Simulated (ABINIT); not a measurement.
## Quasiparticle gap of AgBr (Fm-3m) in ABINIT

Wanted: ground state, empty states, screening and self-energy for AgBr (Fm-3m).

Method: PBE and many-body steps on it, plane waves, in ABINIT 10.8.3.

The database entry behind the starting cell differs from later determinations by our own check (about 0.6 % short of the room-temperature cell), so it need not match the best structure at ambient conditions.

## Step 1: The structure

Symmetry: Fm-3m, No. 225, cubic system. Conventional cell: a = 5.740 Å, b = 5.740 Å, c = 5.740 Å, α = 90.00°, β = 90.00°, γ = 90.00°. Nearest to Ag lie 6 Br at 2.87 Å. Br has 6 Ag at 2.87 Å nearest. Farther neighbours and most contacts between anions are not listed.

The cell and positions come from the Crystallography Open Database and are kept as given unless a step says otherwise.

## Step 2: Ground state

This step: ABINIT 10.8.3; DFT, PBE, plane waves, norm-conserving pseudopotentials.

The ground-state density comes first.

Input file run.abi:

```
acell 3*1.0 Angstrom
rprim 
  -0.000000000000 2.870150000000 2.870150000000
  2.870150000000 0.000000000000 2.870150000000
  2.870150000000 2.870150000000 0.000000000000
ntypat 2
znucl 47 35
natom 2
typat 1 2
xred 
  0.000000000000 0.000000000000 0.000000000000
  0.500000000000 0.500000000000 0.500000000000
pp_dirpath "pseudos"
pseudos "Ag.upf, Br.upf"
ecut 37
ngkpt 6 6 6
nshiftk 1
shiftk 0 0 0
kptopt 1
chksymbreak 0
nband 18
occopt 1
tolvrs 1e-10
nstep 60
prtwf 0
optforces 0
optstress 0
indata_prefix "in"
outdata_prefix "out"
tmpdata_prefix "tmp"
```

On the command line:

```
$ OMP_NUM_THREADS=1 mpirun -n 4 abinit run.abi > log
```

Numbers of over 12 decimals in the logs are rounded to 6 here.

Output:

```text
.Version 10.8.3 of ABINIT. v10.8.2 released Aug 2026.

 Symmetries : space group Fm -3 m (#225); Bravais cF (face-center cubic)
================================================================================
 Values of the parameters that define the memory need of the present run
     intxc =       0    ionmov =       0      iscf =       7    lmnmax =       6
     lnmax =       6     mgfft =      45  mpssoang =       3    mqgrid =    3001
     natom =       2  nloc_mem =       1    nspden =       1   nspinor =       1
    nsppol =       1      nsym =      48    n1xccc =    2501    ntypat =       2
    occopt =       1   xclevel =       2
-    mband =          18        mffmem =           1         mkmem =           4
       mpw =        3455          nfft =       91125          nkpt =          16
================================================================================
  Rough estimation (10% accuracy) of disk space for files :
================================================================================

--------------------------------------------------------------------------------
------------- Echo of variables that govern the present computation ------------
--------------------------------------------------------------------------------
 -outvars: echo values of preprocessed input variables --------
            acell      1.8897261259E+00  1.8897261259E+00  1.8897261259E+00 Bohr

      chksymbreak           0
             ecut      3.70000000E+01 Hartree
-          fftalg         312

              ixc     -101130
              kpt      0.00000000E+00  0.00000000E+00  0.00000000E+00
                       1.66666667E-01  0.00000000E+00  0.00000000E+00
                       3.33333333E-01  0.00000000E+00  0.00000000E+00
                       5.00000000E-01  0.00000000E+00  0.00000000E+00
                       1.66666667E-01  1.66666667E-01  0.00000000E+00
                       3.33333333E-01  1.66666667E-01  0.00000000E+00
                       5.00000000E-01  1.66666667E-01  0.00000000E+00
                      -3.33333333E-01  1.66666667E-01  0.00000000E+00
                      -1.66666667E-01  1.66666667E-01  0.00000000E+00
   [... 5 further rows ...]
                      -3.33333333E-01  3.33333333E-01  1.66666667E-01
                      -3.33333333E-01  5.00000000E-01  1.66666667E-01
         kptrlatt        6    0    0      0    6    0      0    0    6
          kptrlen      4.60224474E+01
P           mkmem           4
            natom           2
            nband          18
            ngfft          45      45      45
             nkpt          16
            nstep          60
             nsym          48
           ntypat           2
              occ      2.000000  2.000000  2.000000  2.000000  2.000000  2.000000
                       2.000000  2.000000  2.000000  2.000000  2.000000  2.000000
                       2.000000  0.000000  0.000000  0.000000  0.000000  0.000000
        optforces           0
        optstress           0
            prtwf           0
            rprim     -0.0000000000E+00  2.8701500000E+00  2.8701500000E+00
[...]
spgroup         225

           tolvrs      1.00000000E-10

             xred      0.0000000000E+00  0.0000000000E+00  0.0000000000E+00
[...]
znucl       47.00000   35.00000

================================================================================

 chkinp: Checking input parameters for consistency.

================================================================================
== DATASET  1 ==================================================================
-   mpi_nproc: 4, omp_nthreads: 1 (-1 if OMP is not activated)

--- !DatasetInfo
iteration_state: {dtset: 1, }
dimensions: {natom: 2, nkpt: 16, mband: 18, nsppol: 1, nspinor: 1, nspden: 1, mpw: 3455, }
cutoff_energies: {ecut:  37.0, pawecutdg:  -1.0, }
electrons: {nelect:   2.60000000E+01, charge:   0.00000000E+00, occopt:   1.00000000E+00, tsmear:   1.00000000E-02, }

 Real(R)+Recip(G) space primitive vectors, cartesian coordinates (Bohr,Bohr^-1):
 R(1)=  0.0000000  5.4237974  5.4237974  G(1)= -0.0921863  0.0921863  0.0921863
 R(2)=  5.4237974  0.0000000  5.4237974  G(2)=  0.0921863 -0.0921863  0.0921863
 R(3)=  5.4237974  5.4237974  0.0000000  G(3)=  0.0921863  0.0921863 -0.0921863
 Unit cell volume ucvol=  3.1910998E+02 bohr^3
 Angles (23,13,12)=  6.00000000E+01  6.00000000E+01  6.00000000E+01 degrees

 getcut: wavevector=  0.0000  0.0000  0.0000  ngfft=  45  45  45
         ecut(hartree)=     37.000   => boxcut(ratio)=   2.09492

--- Pseudopotential description ------------------------------------------------
- Ag Generated using ONCVPSP code by D. R. Hamann
- 47.00000  19.00000  171031                  znucl, zion, pspdat
12 -101130 2 -1 1538                          pspcod,pspxc,lmax,lloc,mmax
     nproj     2     2     2
  pspatm : epsatm=   27.55768671
         --- l  ekb(1:nproj) -->
[...]
pspatm: atomic psp has been read  and splines computed

- Br Generated using ONCVPSP code by D. R. Hamann
- 35.00000   7.00000  171031                  znucl, zion, pspdat
12 -101130 2 -1 1098                          pspcod,pspxc,lmax,lloc,mmax
     nproj     2     2     2
  pspatm : epsatm=   11.64859065
         --- l  ekb(1:nproj) -->
[...]
2    2.589748    0.385882
 pspatm: atomic psp has been read  and splines computed

   1.01936321E+03                                ecore*ucvol(ha*bohr**3)
--------------------------------------------------------------------------------

_setup2: Arith. and geom. avg. npw (full set) are    3429.282    3429.252

================================================================================

--- !BeginCycle
iteration_state: {dtset: 1, }
solver: {iscf: 7, nstep: 60, nline: 4, wfoptalg: 0, }
tolerances: {tolvrs: 1.00E-10, }

     iter   Etot(hartree)      deltaE(h)  residm     vres2
 ETOT  1  -170.55165327827    -1.706E+02 1.801E-01 8.485E+01
 ETOT  2  -170.77150770394    -2.199E-01 2.206E-02 2.454E+01
 ETOT  3  -170.77419063505    -2.683E-03 5.193E-04 9.869E-01
 ETOT  4  -170.77437918378    -1.885E-04 7.752E-04 1.012E-01
 ETOT  5  -170.77438334032    -4.157E-06 6.654E-05 3.184E-03
 ETOT  6  -170.77438351401    -1.737E-07 2.442E-04 4.255E-04
 ETOT  7  -170.77438355347    -3.946E-08 1.829E-05 9.567E-07
 ETOT  8  -170.77438355354    -6.912E-11 6.660E-05 1.009E-08
 ETOT  9  -170.77438355355    -1.131E-11 4.919E-06 8.576E-11

 At SCF step    9       vres2   =  8.58E-11 < tolvrs=  1.00E-10 =>converged.

--- !ResultsGS
iteration_state: {dtset: 1, }
comment   : Summary of ground state results
lattice_vectors:
- [ -0.0000000,   5.4237974,   5.4237974, ]
- [  5.4237974,   0.0000000,   5.4237974, ]
- [  5.4237974,   5.4237974,   0.0000000, ]
lattice_lengths: [   7.67041,    7.67041,    7.67041, ]
lattice_angles: [ 60.000,  60.000,  60.000, ] # degrees, (23, 13, 12)
lattice_volume:   3.1910998E+02
convergence: {deltae: -1.131E-11, res2:  8.576E-11, residm:  4.919E-06, diffor:  0.000E+00, }
etotal    :  -1.70774384E+02
entropy   :   0.00000000E+00
fermie    :   1.80128360E-01
cartesian_stress_tensor: null
pressure_GPa: null
xred      :
- [  0.0000E+00,   0.0000E+00,   0.0000E+00, Ag]
- [  5.0000E-01,   5.0000E-01,   5.0000E-01, Br]
cartesian_forces: null
force_length_stats: {min: null, max: null, mean: null, }

 Integrated electronic density in atomic spheres:
 ------------------------------------------------
 Atom  Sphere_radius  Integrated_density
    1        2.00000         16.39898283
    2        2.00000          4.20850134
================================================================================

 ----iterations are completed or convergence reached----

 Mean square residual over all n,k,spin=   17.143E-09; max=  49.188E-07
 reduced coordinates (array xred) for    2 atoms
       0.000000000000      0.000000000000      0.000000000000
       0.500000000000      0.500000000000      0.500000000000
 rms dE/dt=  0.0000E+00; max dE/dt=  0.0000E+00; dE/dt below (all hartree)
    1       0.000000000000      0.000000000000      0.000000000000
    2       0.000000000000      0.000000000000      0.000000000000

 cartesian coordinates (angstrom) at end:
    1      0.000000     0.000000     0.000000
    2      2.870150     2.870150     2.870150
 length scales=  1.889726125908  1.889726125908  1.889726125908 bohr
              =  1.000000000000  1.000000000000  1.000000000000 angstroms
 prteigrs : about to open file out_EIG
 Fermi (or HOMO) energy (hartree) =   0.18013   Average Vxc (hartree)=  -0.37323
 Eigenvalues (hartree) for nkpt=  16  k points:
 kpt#   1, nband= 18, wtk=  0.00463, kpt=  0.0000  0.0000  0.0000 (reduced coord)
  -3.13270   -1.79213   -1.79213   -1.79213   -0.37419    0.07735    0.07735    0.07735
   0.07737    0.07737    0.10913    0.10913    0.10913    0.20483    0.54494    0.54494
   0.54494    0.59098
 prteigrs : prtvol=0 or 1, do not print more k-points.

--- !EnergyTerms
iteration_state     : {dtset: 1, }
comment             : Components of total free energy in Hartree
kinetic             :  5.76978594419451E+01
hartree             :  5.22114903770945E+01
xc                  : -2.83706831710938E+01
Ewald energy        : -1.00006610757867E+02
psp_core            :  3.19439468737156E+00
local_psp           : -1.55667418005850E+02
non_local_psp       :  1.66583874850734E-01
total_energy        : -1.70774383553549E+02
total_energy_eV     : -4.64700771179493E+03
band_energy         : -1.64597557042656E+01

== END DATASET(S) ==============================================================
================================================================================

 -outvars: echo values of variables after computation  --------
           etotal     -1.7077438355E+02
            nband          18
             nkpt          16
          spgroup         225
 [... the other variables as echoed above ...]

 Calculation completed.
```

The job ended after 7.1 s (4 MPI ranks of AMD EPYC 9R45, shared host; peak memory 0.36 GiB; 27 s of CPU time).

This step gave:

```yaml
total_energy: -4647.0077 eV
gap: 0.6721 eV
k_of_the_valence_top: 0.5, 0, 0
k_of_the_conduction_bottom: 0, 0, 0
least_direct_gap: 2.604 eV
```

The gap is indirect, with the least direct gap 1.93 eV higher.

## Step 3: Bands along the symmetry lines

Levels along a band path, at the cheap level, show where the edges lie and whether the meshes to come will hold them.

Input file run.abi:

```
acell 3*1.0 Angstrom
rprim 
  -0.000000000000 2.870150000000 2.870150000000
  2.870150000000 0.000000000000 2.870150000000
  2.870150000000 2.870150000000 0.000000000000
ntypat 2
znucl 47 35
natom 2
typat 1 2
xred 
  0.000000000000 0.000000000000 0.000000000000
  0.500000000000 0.500000000000 0.500000000000
pp_dirpath "pseudos"
pseudos "Ag.upf, Br.upf"
ecut 37
iscf -2
irdden 1
kptopt 0
nkpt 50
kpt 
  0.00000000 0.00000000 0.00000000
  0.06250000 0.00000000 0.06250000
  0.12500000 0.00000000 0.12500000
  0.18750000 0.00000000 0.18750000
  0.25000000 0.00000000 0.25000000
  0.31250000 0.00000000 0.31250000
  0.37500000 0.00000000 0.37500000
  0.43750000 0.00000000 0.43750000
  0.50000000 0.00000000 0.50000000
  0.51562500 0.03125000 0.51562500
  0.53125000 0.06250000 0.53125000
  0.54687500 0.09375000 0.54687500
  0.56250000 0.12500000 0.56250000
  0.57812500 0.15625000 0.57812500
  0.59375000 0.18750000 0.59375000
  0.60937500 0.21875000 0.60937500
  0.62500000 0.25000000 0.62500000
  0.37500000 0.37500000 0.75000000
  0.32812500 0.32812500 0.65625000
  0.28125000 0.28125000 0.56250000
  0.23437500 0.23437500 0.46875000
  0.18750000 0.18750000 0.37500000
  0.14062500 0.14062500 0.28125000
  0.09375000 0.09375000 0.18750000
  0.04687500 0.04687500 0.09375000
  0.00000000 0.00000000 0.00000000
  0.06250000 0.06250000 0.06250000
  0.12500000 0.12500000 0.12500000
  0.18750000 0.18750000 0.18750000
  0.25000000 0.25000000 0.25000000
  0.31250000 0.31250000 0.31250000
  0.37500000 0.37500000 0.37500000
  0.43750000 0.43750000 0.43750000
  0.50000000 0.50000000 0.50000000
  0.50000000 0.46875000 0.53125000
  0.50000000 0.43750000 0.56250000
  0.50000000 0.40625000 0.59375000
  0.50000000 0.37500000 0.62500000
  0.50000000 0.34375000 0.65625000
  0.50000000 0.31250000 0.68750000
  0.50000000 0.28125000 0.71875000
  0.50000000 0.25000000 0.75000000
  0.50000000 0.21875000 0.71875000
  0.50000000 0.18750000 0.68750000
  0.50000000 0.15625000 0.65625000
  0.50000000 0.12500000 0.62500000
  0.50000000 0.09375000 0.59375000
  0.50000000 0.06250000 0.56250000
  0.50000000 0.03125000 0.53125000
  0.50000000 0.00000000 0.50000000
istwfk *1
nband 20
nbdbuf 2
tolwfr 1e-08
nstep 40
prtwf 0
prtvol 0
indata_prefix "in"
outdata_prefix "out"
tmpdata_prefix "tmp"
```

Output:

```text
.Version 10.8.3 of ABINIT. v10.8.2 released Aug 2026.

 Symmetries : space group Fm -3 m (#225); Bravais cF (face-center cubic)
[... echo of the input left out ...]
== DATASET  1 ==================================================================
-   mpi_nproc: 4, omp_nthreads: 1 (-1 if OMP is not activated)

--- !DatasetInfo
iteration_state: {dtset: 1, }
dimensions: {natom: 2, nkpt: 50, mband: 20, nsppol: 1, nspinor: 1, nspden: 1, mpw: 3479, }
cutoff_energies: {ecut:  37.0, pawecutdg:  -1.0, }
electrons: {nelect:   2.60000000E+01, charge:   0.00000000E+00, occopt:   1.00000000E+00, tsmear:   1.00000000E-02, }

 Real(R)+Recip(G) space primitive vectors, cartesian coordinates (Bohr,Bohr^-1):
 R(1)=  0.0000000  5.4237974  5.4237974  G(1)= -0.0921863  0.0921863  0.0921863
 R(2)=  5.4237974  0.0000000  5.4237974  G(2)=  0.0921863 -0.0921863  0.0921863
 R(3)=  5.4237974  5.4237974  0.0000000  G(3)=  0.0921863  0.0921863 -0.0921863
 Unit cell volume ucvol=  3.1910998E+02 bohr^3
 Angles (23,13,12)=  6.00000000E+01  6.00000000E+01  6.00000000E+01 degrees

 getcut: wavevector=  0.0000  0.0000  0.0000  ngfft=  45  45  45
         ecut(hartree)=     37.000   => boxcut(ratio)=   2.09492

--- Pseudopotential description ------------------------------------------------
- Ag Generated using ONCVPSP code by D. R. Hamann
- 47.00000  19.00000  171031                  znucl, zion, pspdat
12 -101130 2 -1 1538                          pspcod,pspxc,lmax,lloc,mmax
     nproj     2     2     2
  pspatm : epsatm=   27.55768671
         --- l  ekb(1:nproj) -->
             0    9.557566   -0.414742
             1    3.443234   -0.133519
             2   -1.597169   -0.391124
 pspatm: atomic psp has been read  and splines computed

- Br Generated using ONCVPSP code by D. R. Hamann
- 35.00000   7.00000  171031                  znucl, zion, pspdat
12 -101130 2 -1 1098                          pspcod,pspxc,lmax,lloc,mmax
     nproj     2     2     2
  pspatm : epsatm=   11.64859065
         --- l  ekb(1:nproj) -->
[...]
pspatm: atomic psp has been read  and splines computed

--------------------------------------------------------------------------------

================================================================================
 prteigrs : about to open file out_EIG
 Non-SCF case, kpt    1 (  0.00000  0.00000  0.00000), residuals and eigenvalues=
  2.42E-09  1.60E-09  4.01E-09  8.73E-09  1.60E-09  2.87E-09  5.36E-09  7.35E-09
  4.39E-09  5.78E-09  4.16E-09  5.98E-09  8.96E-09  7.35E-10  1.17E-09  4.57E-09
  7.65E-09  6.19E-09  8.39E-09  7.37E-09
 -3.1327E+00 -1.7921E+00 -1.7921E+00 -1.7921E+00 -3.7419E-01  7.7349E-02
  7.7349E-02  7.7349E-02  7.7372E-02  7.7372E-02  1.0913E-01  1.0913E-01
  1.0913E-01  2.0483E-01  5.4494E-01  5.4494E-01  5.4494E-01  5.9098E-01
  6.1409E-01  6.1409E-01
 Non-SCF case, kpt    2 (  0.06250  0.00000  0.06250), residuals and eigenvalues=
[...]
6.1247E-01  6.2706E-01
 Non-SCF case, kpt    3 (  0.12500  0.00000  0.12500), residuals and eigenvalues=
[...]
3.26E-09  4.92E-09  4.06E-06  1.88E-05
[...]
6.5240E-01  6.5654E-01
[...]
Non-SCF case, kpt   49 (  0.50000  0.03125  0.53125), residuals and eigenvalues=
[...]
7.2666E-01  7.2960E-01
 Non-SCF case, kpt   50 (  0.50000  0.00000  0.50000), residuals and eigenvalues=
[...]
6.7309E-02  7.5891E-02  7.5891E-02  8.3288E-02  9.2453E-02  9.2453E-02
  9.6182E-02  2.3902E-01  4.3959E-01  5.1340E-01  5.8642E-01  5.8642E-01
  7.2943E-01  7.2966E-01

--- !ResultsGS
iteration_state: {dtset: 1, }
comment   : Summary of ground state results
lattice_vectors:
- [ -0.0000000,   5.4237974,   5.4237974, ]
- [  5.4237974,   0.0000000,   5.4237974, ]
- [  5.4237974,   5.4237974,   0.0000000, ]
lattice_lengths: [   7.67041,    7.67041,    7.67041, ]
lattice_angles: [ 60.000,  60.000,  60.000, ] # degrees, (23, 13, 12)
lattice_volume:   3.1910998E+02
convergence: {deltae:  0.000E+00, res2:  0.000E+00, residm:  9.984E-09, diffor:  0.000E+00, }
etotal    :  -1.70774384E+02
entropy   :   0.00000000E+00
fermie    :   1.80128360E-01
cartesian_stress_tensor: null
pressure_GPa: null
xred      :
- [  0.0000E+00,   0.0000E+00,   0.0000E+00, Ag]
- [  5.0000E-01,   5.0000E-01,   5.0000E-01, Br]
cartesian_forces: null
force_length_stats: {min: null, max: null, mean: null, }

 Integrated electronic density in atomic spheres:
 ------------------------------------------------
 Atom  Sphere_radius  Integrated_density
[...]
================================================================================

 ----iterations are completed or convergence reached----

 Mean square residual over all n,k,spin=   46.097E-10; max=  99.838E-10
 reduced coordinates (array xred) for    2 atoms
       0.000000000000      0.000000000000      0.000000000000
       0.500000000000      0.500000000000      0.500000000000

 cartesian coordinates (angstrom) at end:
[...]
length scales=  1.889726125908  1.889726125908  1.889726125908 bohr
              =  1.000000000000  1.000000000000  1.000000000000 angstroms
 prteigrs : about to open file out_EIG
 Eigenvalues (hartree) for nkpt=  50  k points:
 kpt#   1, nband= 20, wtk=  1.00000, kpt=  0.0000  0.0000  0.0000 (reduced coord)
[...]
kpt#   2, nband= 20, wtk=  1.00000, kpt=  0.0625  0.0000  0.0625 (reduced coord)
[...]
kpt#   3, nband= 20, wtk=  1.00000, kpt=  0.1250  0.0000  0.1250 (reduced coord)
[...]
kpt#  49, nband= 20, wtk=  1.00000, kpt=  0.5000  0.0313  0.5313 (reduced coord)
[...]
0.58006    0.58783    0.72666    0.72960
 kpt#  50, nband= 20, wtk=  1.00000, kpt=  0.5000  0.0000  0.5000 (reduced coord)
  -3.13268   -1.79218   -1.79215   -1.79215   -0.35662    0.02285    0.06731    0.07589
   0.07589    0.08329    0.09245    0.09245    0.09618    0.23902    0.43959    0.51340
   0.58642    0.58642    0.72943    0.72966

== END DATASET(S) ==============================================================
================================================================================

 -outvars: echo values of variables after computation  --------
            nband          20
             nkpt          50
          spgroup         225
 [... the other variables as echoed above ...]

 Calculation completed.
```

Run time: 10 s. Hardware: 4 MPI ranks; peak memory 0.34 GiB; 39 s of CPU time.

Numbers from this step:

| Item | Value |
| --- | --- |
| gap | 0.6721 eV |
| k of the valence top | 0.5, 0.5, 0.5 |
| k of the conduction bottom | 0, 0, 0 |
| least direct gap | 2.604 eV |

The gap is 0.672 eV, as in the run before at this level.

The electronic bands at the labelled points (eV, zero at the top of the highest filled band):

| point | band 10 | band 11 | band 12 | band 13 | band 14 | band 15 | band 16 | band 17 |
| --- | --- | --- | --- | --- | --- | --- | --- | --- |
| Γ | -2.80 | -1.93 | -1.93 | -1.93 | 0.67 | 9.93 | 9.93 | 9.93 |
| halfway | -2.72 | -1.86 | -1.86 | -1.64 | 3.28 | 6.69 | 7.83 | 9.50 |
| X | -2.64 | -2.39 | -2.39 | -2.28 | 1.60 | 7.06 | 9.07 | 11.06 |
| halfway | -2.40 | -2.34 | -2.13 | -1.99 | 2.02 | 7.07 | 8.81 | 10.41 |
| U | -2.44 | -2.22 | -2.02 | -1.21 | 2.97 | 6.84 | 8.24 | 9.19 |
| jump to K | -2.44 | -2.22 | -2.02 | -1.21 | 2.97 | 6.84 | 8.24 | 9.19 |
| halfway | -2.56 | -2.06 | -1.79 | -0.21 | 3.79 | 6.49 | 7.48 | 7.82 |
| Γ | -2.80 | -1.93 | -1.93 | -1.93 | 0.67 | 9.93 | 9.93 | 9.93 |
| halfway | -2.65 | -2.31 | -0.77 | -0.77 | 2.88 | 7.17 | 8.24 | 8.24 |
| L | -2.49 | -2.15 | 0.00 | 0.00 | 3.74 | 6.59 | 6.77 | 6.77 |
| halfway | -2.48 | -2.20 | -1.20 | -0.61 | 4.50 | 5.25 | 7.84 | 7.93 |
| W | -2.37 | -2.29 | -2.29 | -1.53 | 3.79 | 7.15 | 7.68 | 7.68 |
| halfway | -2.39 | -2.38 | -2.33 | -1.77 | 2.46 | 7.16 | 8.58 | 9.12 |
| X | -2.64 | -2.39 | -2.39 | -2.28 | 1.60 | 7.06 | 9.07 | 11.06 |

(Part 1 of 2 ends here.)

[Paths, hosts, dates, memory and timing lines, banners, echoed tables and standing remarks are left out of the program output.]

[Logs are printed without paths, hosts, clocks, repeated set-up lines and the standing remarks that a program may print on its own settings, such as how far it seeks lower states.]

[Runs of the session that timed out or met a known fault of the program may be left out.]

[Hosts, paths, dates, database ids (printed as entryN), source tags and the programs' standing remarks are cut or masked in the printed files.]

[G0W0 gaps are taken among the corrected bands and points alone; a level outside them can change the order at an edge.]

[Where the unnamed code stands beside ABINIT at settings called matched, ABINIT's density can come from a denser mesh and the files from another edition; pairs whose starting gaps differed by over 0.03 eV were left out, so agreement reads better than it is.]
